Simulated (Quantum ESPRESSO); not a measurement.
# Bands by layer and vacuum level of bilayer GaS

How far below the vacuum do the levels of bilayer GaS lie, and where along the normal do they sit?

Main program and level: Quantum ESPRESSO 7.5; DFT, PBEsol, plane waves, ultrasoft GBRV pseudopotentials, scalar-relativistic, in the first sound run; inputs show where later runs differ.

**1. Set-up**

The structure is hexagonal, space group P6_3/mmc (No. 194). The conventional cell has a = 3.585 Å, b = 3.585 Å, c = 15.500 Å, α = 90.00°, β = 90.00°, γ = 120.00°. Nearest to Ga lie 3 S at 2.34 Å and 1 Ga at 2.48 Å. S has 3 Ga at 2.34 Å nearest. Farther neighbours and most contacts between anions are not listed.

Structure file:

```
Ga S
1.0
     3.58500    0.00000    0.00000
    -1.79250    3.10470    0.00000
     0.00000    0.00000   15.50000
Ga S
4 4
Direct
  0.66667 0.33333 0.83000
  0.33333 0.66667 0.33000
  0.66667 0.33333 0.67000
  0.33333 0.66667 0.17000
  0.66667 0.33333 0.40000
  0.33333 0.66667 0.90000
  0.66667 0.33333 0.10000
  0.33333 0.66667 0.60000
```

**2. Projected DOS and spectra**

projwfc.x splits the states by atom and shell, which the spectra need, since each shell has its own cross section.

File projwfc.in:

```
&projwfc
  prefix = 'pes'
  outdir = './tmp'
  filpdos = 'pes'
  ngauss = 0
  degauss = 0.00735
  DeltaE = 0.05
  Emin = -22.48
  Emax = 19.52
/
```

Run with:

```console
$ OMP_NUM_THREADS=1 mpirun -n 4 projwfc.x -nk 4 -in projwfc.in > projwfc.out
```

What it wrote:

```text
Program PROJWFC v.7.5 starts

     This program is part of the open-source Quantum ESPRESSO suite
     for quantum simulation of materials; please cite
         "P. Giannozzi et al., J. Phys.:Condens. Matter 21 395502 (2009);
         "P. Giannozzi et al., J. Phys.:Condens. Matter 29 465901 (2017);
         "P. Giannozzi et al., J. Chem. Phys. 152 154105 (2020);
          URL
     in publications or presentations arising from this work. More details at

     Parallel version (MPI & OpenMP), running on       4 processor cores
     Number of MPI processes:                 4
     Threads/MPI process:                     1

     MPI processes distributed on     1 nodes
     K-points division:     npool     =       4
     43700 MiB available memory on the printing compute node when the environment starts

     ./tmp/pes.save/

     IMPORTANT: XC functional enforced from input :
     Exchange-correlation= PBESOL
                           (   1   4  10   8   0   0   0)
     Any further DFT definition will be discarded
     Please, verify this is what you really want

     G-vector sticks info
     --------------------
     sticks:   dense  smooth     PW     G-vecs:    dense   smooth      PW
     Sum         637     511    151                55679    39891    6599

     Using Slab Decomposition

     Check: negative core charge=   -0.000001

     Gaussian broadening (read from input): ngauss,degauss=   0    0.007350

     Calling projwave ....
     Subspace diagonalization in iterative solution of the eigenvalue problem:
     a serial algorithm will be used

  Problem Sizes
  natomwfc =           64
  nbnd     =           62
  nkstot   =           57
  npwx     =         5018
  nkb      =          144

     Atomic states used for projection
     (read from pseudopotential files):

     state #   1: atom   1 (Ga ), wfc  1 (l=1 m= 1)
     state #   2: atom   1 (Ga ), wfc  1 (l=1 m= 2)
     state #   3: atom   1 (Ga ), wfc  1 (l=1 m= 3)
     state #   4: atom   1 (Ga ), wfc  2 (l=2 m= 1)
     state #   5: atom   1 (Ga ), wfc  2 (l=2 m= 2)
     state #   6: atom   1 (Ga ), wfc  2 (l=2 m= 3)
     state #   7: atom   1 (Ga ), wfc  2 (l=2 m= 4)
     state #   8: atom   1 (Ga ), wfc  2 (l=2 m= 5)
     state #   9: atom   1 (Ga ), wfc  3 (l=0 m= 1)
     state #  10: atom   1 (Ga ), wfc  4 (l=1 m= 1)
     state #  11: atom   1 (Ga ), wfc  4 (l=1 m= 2)
     state #  12: atom   1 (Ga ), wfc  4 (l=1 m= 3)
     state #  13: atom   2 (Ga ), wfc  1 (l=1 m= 1)
     state #  14: atom   2 (Ga ), wfc  1 (l=1 m= 2)
     state #  15: atom   2 (Ga ), wfc  1 (l=1 m= 3)
     state #  16: atom   2 (Ga ), wfc  2 (l=2 m= 1)
[...]
state #  41: atom   4 (Ga ), wfc  2 (l=2 m= 2)
     state #  42: atom   4 (Ga ), wfc  2 (l=2 m= 3)
     state #  43: atom   4 (Ga ), wfc  2 (l=2 m= 4)
     state #  44: atom   4 (Ga ), wfc  2 (l=2 m= 5)
     state #  45: atom   4 (Ga ), wfc  3 (l=0 m= 1)
     state #  46: atom   4 (Ga ), wfc  4 (l=1 m= 1)
     state #  47: atom   4 (Ga ), wfc  4 (l=1 m= 2)
     state #  48: atom   4 (Ga ), wfc  4 (l=1 m= 3)
     state #  49: atom   5 (S  ), wfc  1 (l=0 m= 1)
     state #  50: atom   5 (S  ), wfc  2 (l=1 m= 1)
     state #  51: atom   5 (S  ), wfc  2 (l=1 m= 2)
     state #  52: atom   5 (S  ), wfc  2 (l=1 m= 3)
     state #  53: atom   6 (S  ), wfc  1 (l=0 m= 1)
     state #  54: atom   6 (S  ), wfc  2 (l=1 m= 1)
     state #  55: atom   6 (S  ), wfc  2 (l=1 m= 2)
     state #  56: atom   6 (S  ), wfc  2 (l=1 m= 3)
     state #  57: atom   7 (S  ), wfc  1 (l=0 m= 1)
     state #  58: atom   7 (S  ), wfc  2 (l=1 m= 1)
     state #  59: atom   7 (S  ), wfc  2 (l=1 m= 2)
     state #  60: atom   7 (S  ), wfc  2 (l=1 m= 3)
     state #  61: atom   8 (S  ), wfc  1 (l=0 m= 1)
     state #  62: atom   8 (S  ), wfc  2 (l=1 m= 1)
     state #  63: atom   8 (S  ), wfc  2 (l=1 m= 2)
     state #  64: atom   8 (S  ), wfc  2 (l=1 m= 3)

 k =   0.0000000000  0.0000000000  0.0000000000
==== e(   1) =   -87.22181 eV ====
     psi = 0.125*[#   2]+0.125*[#   3]+0.125*[#  14]+0.125*[#  15]+0.125*[#  26]
          +0.125*[#  27]+0.125*[#  38]+0.125*[#  39]
    |psi|^2 = 1.000
==== e(   2) =   -87.22181 eV ====
     psi = 0.125*[#   2]+0.125*[#   3]+0.125*[#  14]+0.125*[#  15]+0.125*[#  26]
          +0.125*[#  27]+0.125*[#  38]+0.125*[#  39]
    |psi|^2 = 1.000
==== e(   3) =   -87.22155 eV ====
     psi = 0.125*[#   2]+0.125*[#   3]+0.125*[#  14]+0.125*[#  15]+0.125*[#  26]
          +0.125*[#  27]+0.125*[#  38]+0.125*[#  39]
    |psi|^2 = 1.000
==== e(   4) =   -87.22155 eV ====
     psi = 0.125*[#   2]+0.125*[#   3]+0.125*[#  14]+0.125*[#  15]+0.125*[#  26]
          +0.125*[#  27]+0.125*[#  38]+0.125*[#  39]
    |psi|^2 = 1.000
==== e(   5) =   -87.22056 eV ====
     psi = 0.125*[#   2]+0.125*[#   3]+0.125*[#  14]+0.125*[#  15]+0.125*[#  26]
          +0.125*[#  27]+0.125*[#  38]+0.125*[#  39]
    |psi|^2 = 1.000
==== e(   6) =   -87.22056 eV ====
     psi = 0.125*[#   2]+0.125*[#   3]+0.125*[#  14]+0.125*[#  15]+0.125*[#  26]
          +0.125*[#  27]+0.125*[#  38]+0.125*[#  39]
    |psi|^2 = 1.000
==== e(   7) =   -87.22029 eV ====
     psi = 0.125*[#   2]+0.125*[#   3]+0.125*[#  14]+0.125*[#  15]+0.125*[#  26]
          +0.125*[#  27]+0.125*[#  38]+0.125*[#  39]
    |psi|^2 = 1.000
==== e(   8) =   -87.22029 eV ====
     psi = 0.125*[#   2]+0.125*[#   3]+0.125*[#  14]+0.125*[#  15]+0.125*[#  26]
          +0.125*[#  27]+0.125*[#  38]+0.125*[#  39]
    |psi|^2 = 1.000
==== e(   9) =   -87.18409 eV ====
     psi = 0.250*[#   1]+0.250*[#  13]+0.250*[#  25]+0.250*[#  37]
    |psi|^2 = 1.000
==== e(  10) =   -87.18361 eV ====
     psi = 0.250*[#   1]+0.250*[#  13]+0.250*[#  25]+0.250*[#  37]
    |psi|^2 = 1.000
==== e(  11) =   -87.17127 eV ====
     psi = 0.250*[#   1]+0.250*[#  13]+0.250*[#  25]+0.250*[#  37]
    |psi|^2 = 1.000
==== e(  12) =   -87.17121 eV ====
     psi = 0.250*[#   1]+0.250*[#  13]+0.250*[#  25]+0.250*[#  37]
    |psi|^2 = 1.000
==== e(  13) =    -8.03195 eV ====
     psi = 0.228*[#   4]+0.228*[#  16]+0.228*[#  28]+0.228*[#  40]+0.015*[#  49]
          +0.015*[#  53]+0.015*[#  57]+0.015*[#  61]+0.004*[#   9]+0.004*[#  21]
          +0.004*[#  33]+0.004*[#  45]+0.001*[#  10]+0.001*[#  22]+0.001*[#  34]
          +0.001*[#  46]+0.002*[#  50]+0.002*[#  54]+0.002*[#  58]+0.002*[#  62]

    |psi|^2 = 1.000
==== e(  14) =    -8.02648 eV ====
     psi = 0.233*[#   4]+0.233*[#  16]+0.233*[#  28]+0.233*[#  40]+0.011*[#  49]
          +0.011*[#  53]+0.011*[#  57]+0.011*[#  61]+0.003*[#   9]+0.003*[#  21]
          +0.003*[#  33]+0.003*[#  45]+0.002*[#  50]+0.002*[#  54]+0.002*[#  58]
          +0.002*[#  62]
    |psi|^2 = 1.000
==== e(  15) =    -7.89389 eV ====
[...]
+0.009*[#  44]
[...]
+0.054*[#  57]+0.054*[#  61]
[...]
k =   0.0000000000  0.0000000000  0.0578225806
[...]
+0.125*[#  27]+0.125*[#  38]+0.125*[#  39]
[...]
+0.125*[#  27]+0.125*[#  38]+0.125*[#  39]
[...]
+0.125*[#  27]+0.125*[#  38]+0.125*[#  39]
[...]
+0.125*[#  27]+0.125*[#  38]+0.125*[#  39]
[...]
+0.125*[#  27]+0.125*[#  38]+0.125*[#  39]
[...]
+0.125*[#  27]+0.125*[#  38]+0.125*[#  39]
[...]
+0.125*[#  27]+0.125*[#  38]+0.125*[#  39]
[...]
+0.125*[#  27]+0.125*[#  38]+0.125*[#  39]
[...]
psi = 0.250*[#   1]+0.250*[#  13]+0.250*[#  25]+0.250*[#  37]
[...]
psi = 0.250*[#   1]+0.250*[#  13]+0.250*[#  25]+0.250*[#  37]
[...]
psi = 0.250*[#   1]+0.250*[#  13]+0.250*[#  25]+0.250*[#  37]
[...]
psi = 0.250*[#   1]+0.250*[#  13]+0.250*[#  25]+0.250*[#  37]
[...]
+0.053*[#  57]+0.053*[#  61]
[...]
k =   0.0000000000  0.0000000000 -0.1156451613
[...]
psi = 0.250*[#   1]+0.250*[#  13]+0.250*[#  25]+0.250*[#  37]
[...]
psi = 0.250*[#   1]+0.250*[#  13]+0.250*[#  25]+0.250*[#  37]
[...]
psi = 0.250*[#   1]+0.250*[#  13]+0.250*[#  25]+0.250*[#  37]
[...]
psi = 0.250*[#   1]+0.250*[#  13]+0.250*[#  25]+0.250*[#  37]
[...]
k =   0.0000000000  0.0962250449  0.0000000000
[...]
psi = 0.250*[#   1]+0.250*[#  13]+0.250*[#  25]+0.250*[#  37]
[...]
psi = 0.250*[#   1]+0.250*[#  13]+0.250*[#  25]+0.250*[#  37]
[...]
psi = 0.250*[#   1]+0.250*[#  13]+0.250*[#  25]+0.250*[#  37]
[...]
psi = 0.250*[#   1]+0.250*[#  13]+0.250*[#  25]+0.250*[#  37]
[...]
+0.002*[#  58]+0.002*[#  62]
[...]
+0.002*[#  49]+0.002*[#  53]+0.002*[#  57]+0.002*[#  61]
[...]
+0.004*[#  34]+0.004*[#  46]
[...]
+0.002*[#  34]+0.002*[#  46]
[...]
+0.002*[#  43]+0.002*[#  44]+0.002*[#  47]+0.002*[#  48]
[...]
+0.001*[#  43]+0.001*[#  44]+0.001*[#  47]+0.001*[#  48]
[...]
+0.002*[#  57]+0.002*[#  61]
[...]
+0.006*[#  34]+0.006*[#  46]
[...]
+0.007*[#  10]+0.007*[#  22]+0.007*[#  34]+0.007*[#  46]
[...]
+0.002*[#  47]+0.002*[#  48]
[...]
+0.010*[#  59]+0.010*[#  60]+0.010*[#  63]+0.010*[#  64]
[...]
+0.004*[#  47]+0.004*[#  48]
[...]
+0.002*[#  58]+0.002*[#  62]
[...]
+0.001*[#  57]+0.001*[#  61]
[...]
+0.002*[#  57]+0.002*[#  61]
[...]
k =   0.0000000000  0.0962250449  0.0578225806
[...]
+0.003*[#  34]+0.003*[#  46]
[...]
+0.002*[#  34]+0.002*[#  46]
[...]
+0.001*[#  50]+0.001*[#  54]+0.001*[#  58]+0.001*[#  62]
[...]
+0.002*[#  35]+0.002*[#  36]+0.002*[#  47]+0.002*[#  48]
[...]
+0.001*[#  35]+0.001*[#  36]+0.001*[#  47]+0.001*[#  48]
[...]
+0.001*[#  24]+
[... cut ...]
 24]+0.021*[#  35]+0.021*[#  36]
[...]
+0.004*[#  33]+0.004*[#  45]
[...]
+0.002*[#  63]+0.002*[#  64]
[...]
+0.002*[#  58]+0.002*[#  62]
[...]
+0.002*[#  57]+0.002*[#  61]
[...]
+0.001*[#  34]+0.001*[#  46]
[...]
+0.002*[#  33]+0.002*[#  45]
[...]
+0.003*[#  33]+0.003*[#  45]
[...]
+0.003*[#  33]+0.003*[#  45]
[...]
k =   0.2500000000  0.5292377467 -0.1156451613
[...]
+0.125*[#  27]+0.125*[#  38]+0.125*[#  39]
[...]
+0.125*[#  27]+0.125*[#  38]+0.125*[#  39]
[...]
+0.125*[#  27]+0.125*[#  38]+0.125*[#  39]
[...]
+0.125*[#  27]+0.125*[#  38]+0.125*[#  39]
[...]
psi = 0.250*[#   1]+0.250*[#  13]+0.250*[#  25]+0.250*[#  37]
[...]
psi = 0.250*[#   1]+0.250*[#  13]+0.250*[#  25]+0.250*[#  37]
[...]
psi = 0.250*[#   1]+0.250*[#  13]+0.250*[#  25]+0.250*[#  37]
[...]
psi = 0.250*[#   1]+0.250*[#  13]+0.250*[#  25]+0.250*[#  37]
[...]
+0.002*[#  36]+0.002*[#  47]+0.002*[#  48]
[...]
+0.002*[#  36]+0.002*[#  47]+0.002*[#  48]
[...]
+0.003*[#  36]+0.003*[#  47]+0.003*[#  48]
[...]
+0.003*[#  36]+0.003*[#  47]+0.003*[#  48]
[...]
psi = 0.247*[#   4]+0.247*[#  16]+0.247*[#  28]+0.247*[#  40]
[...]
psi = 0.247*[#   4]+0.247*[#  16]+0.247*[#  28]+0.247*[#  40]
[...]
+0.018*[#  42]
[...]
+0.017*[#  42]
[...]
+0.017*[#  42]
[...]
psi = 0.094*[#   5]+0.094*[#   6]+0.094*[#  17]+0.094*[#  18]+0.094*[#  29]
[...]
+0.030*[#  44]
[...]
psi = 0.094*[#   5]+0.094*[#   6]+0.094*[#  17]+0.094*[#  18]+0.094*[#  29]
[...]
+0.030*[#  44]
    |psi|^2 = 1.000
==== e(  29) =    -7.68870 eV ====
     psi = 0.086*[#   5]+0.086*[#   6]+0.086*[#  17]+0.086*[#  18]+0.086*[#  29]
[...]
+0.039*[#  44]
    |psi|^2 = 1.000
==== e(  30) =    -7.68870 eV ====
     psi = 0.086*[#   5]+0.086*[#   6]+0.086*[#  17]+0.086*[#  18]+0.086*[#  29]
[...]
+0.039*[#  44]
    |psi|^2 = 1.000
==== e(  31) =    -7.55443 eV ====
     psi = 0.248*[#   4]+0.248*[#  16]+0.248*[#  28]+0.248*[#  40]
    |psi|^2 = 1.000
==== e(  32) =    -7.55443 eV ====
     psi = 0.248*[#   4]+0.248*[#  16]+0.248*[#  28]+0.248*[#  40]
    |psi|^2 = 1.000
==== e(  33) =    -5.31432 eV ====
     psi = 0.173*[#  49]+0.173*[#  53]+0.173*[#  57]+0.173*[#  61]+0.020*[#  11]
[...]
+0.003*[#  33]+0.003*[#  45]
    |psi|^2 = 0.999
==== e(  34) =    -5.31432 eV ====
     psi = 0.173*[#  49]+0.173*[#  53]+0.173*[#  57]+0.173*[#  61]+0.020*[#  11]
[...]
+0.003*[#  33]+0.003*[#  45]
    |psi|^2 = 0.999
==== e(  35) =    -5.19208 eV ====
     psi = 0.176*[#  49]+0.176*[#  53]+0.176*[#  57]+0.176*[#  61]+0.018*[#  11]
[...]
+0.008*[#   7]+0.008*[#   8]+0.008*[#  19]+0.008*[#  20]+0.008*[#  31]
          +0.008*[#  32]+0.008*[#  43]+0.008*[#  44]+0.002*[#   9]+0.002*[#  21]
          +0.002*[#  33]+0.002*[#  45]+0.001*[#  10]+0.001*[#  22]+0.001*[#  34]
          +0.001*[#  46]
    |psi|^2 = 0.999
==== e(  36) =    -5.19208 eV ====
     psi = 0.176*[#  49]+0.176*[#  53]+0.176*[#  57]+0.176*[#  61]+0.018*[#  11]
          +0.018*[#  12]+0.018*[#  23]+0.018*[#  24]+0.018*[#  35]+0.018*[#  36]
          +0.018*[#  47]+0.018*[#  48]+0.009*[#   5]+0.009*[#   6]+0.009*[#  17]
          +0.009*[#  18]+0.009*[#  29]+0.009*[#  30]+0.009*[#  41]+0.009*[#  42]
          +0.008*[#   7]+0.008*[#   8]+0.008*[#  19]+0.008*[#  20]+0.008*[#  31]
          +0.008*[#  32]+0.008*[#  43]+0.008*[#  44]+0.002*[#   9]+0.002*[#  21]
          +0.002*[#  33]+0.002*
```

The job ended after 3 s (4 MPI ranks of Arm Neoverse V1, shared host).

Numbers from this step:

* zero of energy: valence-band maximum
* gap from the DOS mesh: 1.468 eV
* share of occupied states in no projected shell: 0.0024 of the occupied states in the window

Simulated valence spectra by photon energy, shown to 13 eV, since a deeper line would dwarf them at some energies; the 100 % can be that line's tail at the edge; this run's widths, added to any smearing of the DOS itself: Gaussian 0.35 eV, Lorentzian 0.2 eV plus 0.03 an eV of depth. Table of intensity by binding energy, zero at the valence-band maximum; values in % of the maximum within 13 eV:

```
binding energy (eV)  21.2 eV  40.8 eV  1486.7 eV  5414.7 eV  8047.8 eV
                 -1     1.18     1.61       1.18      0.821      0.758
                  0     5.69     5.20       3.36       2.85       2.74
                  1     30.8     24.6       16.0       15.8       15.6
                  2     68.3     53.2       30.8       25.6       23.7
                  3     89.5     69.5       38.8       29.9       26.7
                  4     59.0     47.8       30.4       28.6       27.6
                  5     18.6     18.3       13.6       15.7       16.4
                  6     17.9     20.1       17.7       25.1       27.9
                  7     24.2     30.2       30.4       49.9       57.2
                  8     4.30     8.55       8.10       9.68       10.7
                  9     1.12     6.71       6.07       4.13       3.94
                 10    0.607     9.18       8.37       4.99       4.49
                 11    0.397     16.2       15.3       10.1       9.30
                 12        -     61.0       63.7       62.9       62.5
```

Maxima picked by a test of local sharpness, so broad peaks and shoulders can be missing; peaks within 0.45 eV of a curve's cut are left out. Valence peaks, by row:

```
photon energy (eV)  binding energy (eV)  height (% of the maximum within 13 eV)  main shell  its share (%)
              21.2                6.569                                   33.66        S 3p          88.33
              21.2                2.569                                     100        S 3p           92.7
              40.8                14.72                                    1131       Ga 3d          98.88
              40.8                6.619                                   39.12        S 3p           56.2
              40.8                2.569                                   77.42        S 3p          88.62
              1487                14.72                                   973.9       Ga 3d           98.4
              1487                12.57                                     100        S 3s          48.31
              1487                6.619                                   38.33       Ga 4s           44.3
              1487                4.119                                   30.64        S 3p          54.33
              1487                2.619                                   42.03        S 3p          71.57
              5415                14.72                                   300.7       Ga 3d          91.86
              5415                12.47                                     100        S 3s          78.04
              5415                6.619                                   61.38       Ga 4s          69.15
              5415                4.169                                   29.28        S 3p          29.91
              5415                2.669                                   31.16        S 3p          50.87
              8048                14.72                                   191.1       Ga 3d          86.38
              8048                12.47                                     100        S 3s          82.08
              8048                6.619                                   69.66       Ga 4s          74.81
              8048                4.169                                   28.49       Ga 4s          37.21
              8048                2.719                                   27.41        S 3p          42.53
```

Recipe: projected DOS times atomic cross section and asymmetry factor (unpolarised light, 45° from the beam), occupied states only, a Lorentzian width of 0.2 eV growing by 0.03 eV per eV of binding energy, and a resolution of 0.35 eV. Curves are cut 10 eV under the photon energy, above any shell that the free atom's threshold puts out of reach, or at the lower edge of the window: 11.2 eV at 21.2 eV, 16.9 eV at 40.8 eV, 16.9 eV at 1486.7 eV, 16.9 eV at 5414.7 eV and 16.9 eV at 8047.8 eV. Matrix elements of the solid and inelastic losses aren't modelled, nor non-dipole terms, which matter above 3 keV.

Share of each shell in the spectrum's area (%), by photon energy:

```
shell  21.2 eV  40.8 eV  1486.7 eV  5414.7 eV  8047.8 eV
Ga 4p      9.8      1.1        1.9        4.7        5.1
Ga 3d      0.0     80.7       81.1       48.0       34.3
Ga 4s      0.2      1.1        3.0       15.4       22.7
 S 3s      0.0      5.3        7.9       25.3       31.9
 S 3p     90.0     11.8        6.1        6.6        5.9
```

Cross sections used, in Mb an electron:

```
shell  21.2 eV  40.8 eV  1486.7 eV  5414.7 eV  8047.8 eV
Ga 4p     0.35    0.035     2.1e-4     6.6e-6     1.9e-6
Ga 3d        -     0.40     0.0015     1.1e-5     2.2e-6
Ga 4s   0.0091    0.067     5.8e-4     4.1e-5     1.6e-5
 S 3s        -     0.21     9.8e-4     4.3e-5     1.5e-5
 S 3p      1.1     0.14     2.5e-4     3.5e-6     8.4e-7
```

(Continued in part 2 of 7.)

[Logs are printed without paths, hosts, clocks, repeated set-up lines and the standing remarks that a program may print on its own settings, such as how far it seeks lower states.]

[Hosts, paths, dates, database ids (printed as entryN), source tags and the programs' standing remarks are cut or masked in the printed files.]

[Maps of the electrostatic potential energy from the unnamed code leave out the sawtooth potential of an applied field or a dipole correction, so their vacuum need not be flat; work functions include it.]
